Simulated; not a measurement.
# GaGeTe (R-3m): phonons up a ladder of methods, part 2 of 2

Wanted: the same phonon run on GaGeTe (R-3m) at several levels of theory.

DFT PBEsol, scalar-relativistic, plane waves, PAW; PAW set soft_1 (the session's first sound run).

So far, highest optical mode at the zone centre (no LO-TO term) (cm⁻¹): step 4 (phonons at this level, cutoff 420 eV, k-mesh 9×9×9, PBEsol, PAW; PAW set soft_1) 287; step 6 (LDA, PAW; PAW set soft_1, cell volume -3.8 %) 293; step 8 (r2SCAN, PAW; PAW set soft_1, cell volume +4.1 %, cutoff 500 eV) 294.

In doubt: the program warns that the response may not be converged on this k-mesh (steps 4, 8), which bears on dielectric and field responses.

## Step 9: Relaxation at the next level, cutoff 420 eV, k-mesh 6×6×6

A screened hybrid mixes in a quarter of short-range exact exchange, which tends to open gaps and stiffen bonds; exact exchange is dear, so it runs on a coarser k mesh. The cell is relaxed at this level first, starting from the base cell; the level goes from PBEsol, PAW; PAW set soft_1 to HSE06, PAW; PAW set soft_1, with a 6×6×6 k mesh.

This step: DFT HSE06, scalar-relativistic, plane waves, PAW; PAW set soft_1.

File input.yaml:

```yaml
crystal:
  lattice:
    - [2.0251707112, 1.1692328553, 11.6375495361]
    - [-2.0251707112, 1.1692328553, 11.6375495361]
    - [0.0, -2.3384657105, 11.6375495361]
  atoms:
    - { symbol: Ga, position: [0.2522183116, 0.2522183116, 0.2522183116] }
    - { symbol: Ga, position: [0.7477816884, 0.7477816884, 0.7477816884] }
    - { symbol: Ge, position: [0.3218834895, 0.3218834895, 0.3218834895] }
    - { symbol: Ge, position: [0.6781165105, 0.6781165105, 0.6781165105] }
    - { symbol: Te, position: [0.1174221547, 0.1174221547, 0.1174221547] }
    - { symbol: Te, position: [0.8825778453, 0.8825778453, 0.8825778453] }
kpoints:
  mp_grid: { grid: [6, 6, 6] }
hamiltonian:
  xc: hse06
  pseudopotentials: { kind: paw, paw: { folder: soft_1 } }
scf:
  occupations: { method: fixed }
output:
  forces: true
  stress: true
  eigenvalues: true
relax:
  adjacent_minimum: "off"
  f_tol: 0.001
  max_steps: 60
  cell: { stress_tol: 0.01 }
```

Command:

```
> dft run input.yaml --threads 16 --pin off --max-ram 61440MiB --backend cuda --events-out ev --progress --plain --runs-dir out --max-vram 78GiB
```

It took 3.2 min on 1 × NVIDIA GB200 with 16 threads of Arm Neoverse V2, shared host; peak memory 10 GiB.

Step by step:

```tsv
step	energy less that of the first step (eV)	largest force component (eV/Å)	pressure (GPa)	volume (Å³)
1	0.0000	0.1020	0.88	165.34
2	-0.0090	0.2462	0.29	174.58
3	-0.0283	0.0156	0.01	173.76
4	-0.0304	0.0164	0.01	174.38
5	-0.0310	0.0104	0.02	175.53
6	-0.0311	0.0025	0.00	176.60
7	-0.0311	0.0009	0.00	176.95
8	-0.0310	0.0005	0.00	177.32
9	-0.0344	0.0004	0.00	177.32
```

The log counts 1 steps on a newly chosen plane-wave basis, not all of them marked here; energy and pressure can jump at such steps.

The run keeps the 12 symmetry operations that it works with, so distortions that break them were not tested.

```tsv
conventional cell, symmetrised	before	after	change
a (Å)	4.050	4.074	+0.6 %
b (Å)	4.050	4.074	+0.6 %
c (Å)	34.913	37.004	+6.0 %
volume (Å³/atom)	27.56	29.55	+7.2 %
```

The atoms that moved most (Å, as changes of fractional coordinates times the final cell):

```tsv
atom	dx	dy	dz	length
Te6	0.000	0.000	0.246	0.246
Te5	0.000	0.000	-0.246	0.246
Ga1	0.000	0.000	0.157	0.157
Ga2	0.000	0.000	-0.157	0.157
Ge4	0.000	0.000	-0.024	0.024
Ge3	0.000	0.000	0.024	0.024
```

The relaxed structure:

```cif
data_structure
_symmetry_space_group_name_H-M 'P 1'
_symmetry_Int_Tables_number 1
_cell_length_a 12.5571
_cell_length_b 12.5571
_cell_length_c 12.5571
_cell_angle_alpha 18.673
_cell_angle_beta 18.673
_cell_angle_gamma 18.673
_cell_volume 177.32
loop_
_atom_site_label
_atom_site_type_symbol
_atom_site_fract_x
_atom_site_fract_y
_atom_site_fract_z
_atom_site_occupancy
Ga1 Ga 0.25645 0.25645 0.25645 1
Ga2 Ga 0.74355 0.74355 0.74355 1
Ge3 Ge 0.32253 0.32253 0.32253 1
Ge4 Ge 0.67747 0.67747 0.67747 1
Te5 Te 0.11077 0.11077 0.11077 1
Te6 Te 0.88923 0.88923 0.88923 1
```

The volume is 29.55 Å³/atom, +7.2 % against the base level.

## Step 10: Phonons at this level, cutoff 420 eV, k-mesh 6×6×6

Phonons at this level's own cell. They come from finite displacements.

File input.yaml:

```yaml
crystal:
  lattice:
    - [2.03713146, 1.1761383968, 12.3348046707]
    - [-2.03713146, 1.1761383968, 12.3348046707]
    - [0.0, -2.3522767936, 12.3348046707]
  atoms:
    - { symbol: Ga, position: [0.2564476685, 0.2564476685, 0.2564476685] }
    - { symbol: Ga, position: [0.7435523315, 0.7435523315, 0.7435523315] }
    - { symbol: Ge, position: [0.3225281075, 0.3225281075, 0.3225281075] }
    - { symbol: Ge, position: [0.6774718925, 0.6774718925, 0.6774718925] }
    - { symbol: Te, position: [0.1107715017, 0.1107715017, 0.1107715017] }
    - { symbol: Te, position: [0.8892284983, 0.8892284983, 0.8892284983] }
kpoints:
  mp_grid: { grid: [6, 6, 6] }
hamiltonian:
  xc: hse06
  pseudopotentials: { kind: paw, paw: { folder: soft_1 } }
scf:
  occupations: { method: fixed }
output:
  eigenvalues: true
phonons:
  method: fd
  supercell: [1, 1, 1]
```

Elapsed: 2.7 min, on 1 × NVIDIA GB200 with 16 threads; peak memory 9.6 GiB.

Without the LO-TO term. Patterns of degenerate modes are one choice out of their space. The modes at Γ (shares of kinetic energy by element, %):

```tsv
mode	frequency (cm⁻¹)	symmetry	Ga %	Ge %	Te %
1	0.0	acoustic	26	27	47
2	0.0	acoustic	26	27	47
3	0.0	acoustic	26	27	47
4	39.0	Eg	34	0	66
5	39.0	Eg	34	0	66
6	58.7	Eu	9	73	18
7	58.7	Eu	9	73	18
8	72.7	A1g	18	3	79
9	142.3	A2u	4	49	46
10	178.7	Eu	65	0	35
11	178.7	Eu	65	0	35
12	178.9	Eg	66	0	34
13	178.9	Eg	66	0	34
14	209.8	A1g	44	37	19
15	272.1	A2u	70	24	6
16	281.3	Eg	0	100	0
17	281.3	Eg	0	100	0
18	296.8	A1g	37	60	2
```

The highest optical mode at the zone centre (no LO-TO term) is 296.8 cm⁻¹, +9.4 cm⁻¹ against the base run, at a volume +7.2 % from the base. Acoustic zeros apart, the lowest mode solved is real, 39.0 cm⁻¹.

## Step 11: Side by side

Times are for 1 × NVIDIA GB200 with 16 threads of Arm Neoverse V2, shared host. Results by setting:

```tsv
no.	level	highest optical mode at the zone centre (no LO-TO term) (cm⁻¹)	volume per atom (Å³)	lowest optical zone-centre mode (cm⁻¹)	time	memory (GiB)
1	PBEsol, PAW; PAW set soft_1	287.5	27.56	39.03	74 s	11
2	LDA, PAW; PAW set soft_1	292.8	26.50	41.05	13 s	5.0
3	r2SCAN, PAW; PAW set soft_1	293.8	28.70	40.07	9.4 min	28
4	HSE06, PAW; PAW set soft_1	296.8	29.55	38.99	2.7 min	9.6
```

## Step 12: The ladder

All rungs together, with their cost.

Cost is the CPU time of the rung's last relaxation and its phonon run, which differ in method or in what they compute, so the costs are not like for like, without the time of the graphics card. Ladder, by row:

```tsv
level	volume (Å³/atom)	gap on mesh (eV)	highest optical mode at Γ (cm⁻¹)	lowest solved mode, acoustic zeros apart (cm⁻¹)	highest frequency (cm⁻¹)	zero-point energy (eV/cell)	mean ε∞	core-minutes
PBEsol, PAW; PAW set soft_1	27.56	0.282	287.5	39	–	–	13.16	11.3
LDA, PAW; PAW set soft_1	26.5	0.146	292.8	41	–	–	–	1.4
r2SCAN, PAW; PAW set soft_1	28.7	0.656	293.8	40.1	–	–	9.927	93.3
HSE06, PAW; PAW set soft_1	29.55	1.085	296.8	39	–	–	–	32.1
```

## Step 13: Outcome

* highest optical mode at the zone centre (no LO-TO term), PBEsol, PAW; PAW set soft_1: 287 cm⁻¹
* highest optical mode at the zone centre (no LO-TO term), LDA, PAW; PAW set soft_1: 293 cm⁻¹
* highest optical mode at the zone centre (no LO-TO term), r2SCAN, PAW; PAW set soft_1: 294 cm⁻¹
* highest optical mode at the zone centre (no LO-TO term), HSE06, PAW; PAW set soft_1: 297 cm⁻¹

What this shows: Across the rungs the highest optical mode at the zone centre (no LO-TO term) spans 287 cm⁻¹ (PBEsol, PAW; PAW set soft_1) to 297 cm⁻¹ (HSE06, PAW; PAW set soft_1), a spread of 3.3 % of the base value, while the cell spans 26.50 (LDA, PAW; PAW set soft_1) to 29.55 Å³/atom (HSE06, PAW; PAW set soft_1). The lowest optical mode at Γ spans 39 cm⁻¹ (HSE06, PAW; PAW set soft_1) to 41 cm⁻¹ (LDA, PAW; PAW set soft_1). Each level has its own relaxed cell, and hybrids run on coarser k meshes. In at least one run the field response is not settled by the k meshes in reach, so its dielectric tensor, Born charges and longitudinal modes are rough. The program warns that the k mesh may not settle the response. Spin-orbit coupling is left out, which can matter for the heavy elements here. The PAW files were made for PBE and serve the other functionals too. These are harmonic frequencies at zero temperature: anharmonic shifts, linewidths and thermal expansion are left out.

Computed beside measured:

| quantity | measured | LDA, PAW; PAW set soft_1 | HSE06, PAW; PAW set soft_1 |
| --- | --- | --- | --- |
| Raman mode, Eg(1) (cm⁻¹) | 41 | 41 (+0.1 %) | 39 (-4.9 %) |
| Raman mode, A1g(1) (cm⁻¹) | 78 | 78 (+0.3 %) | 73 (-6.8 %) |
| Raman mode, Eg(2) (cm⁻¹) | 177 | 180 (+2.0 %) | 179 (+1.1 %) |
| Raman mode, A1g(2) (cm⁻¹) | 205 | 206 (+0.3 %) | 210 (+2.3 %) |
| Raman mode, Eg(3) (cm⁻¹) | 279 | 278 (-0.4 %) | 281 (+0.8 %) |
| Raman mode, A1g(3) (cm⁻¹) | 296 | 293 (-1.1 %) | 297 (+0.3 %) |

Measured values from arxiv:2207.02576 (2022).

How well it matches: Measured modes were matched to the nearest mode of that symmetry; at HSE06, PAW; PAW set soft_1, 6 of them have a partner, and the computed frequencies miss them by 2.7 % on average (mean signed -1.2 %), which is good agreement. The grades are ours: good and fair within 3 and 7 % for the Raman mode. Zero-point motion and thermal expansion (measured at up to 300 K) are not in the computed Raman mode.

[Logs are printed without paths, hosts, clocks, repeated set-up lines and the standing remarks that a program may print on its own settings, such as how far it seeks lower states.]

[Hosts, paths, dates, database ids (printed as entryN), source tags and the programs' standing remarks are cut or masked in the printed files.]
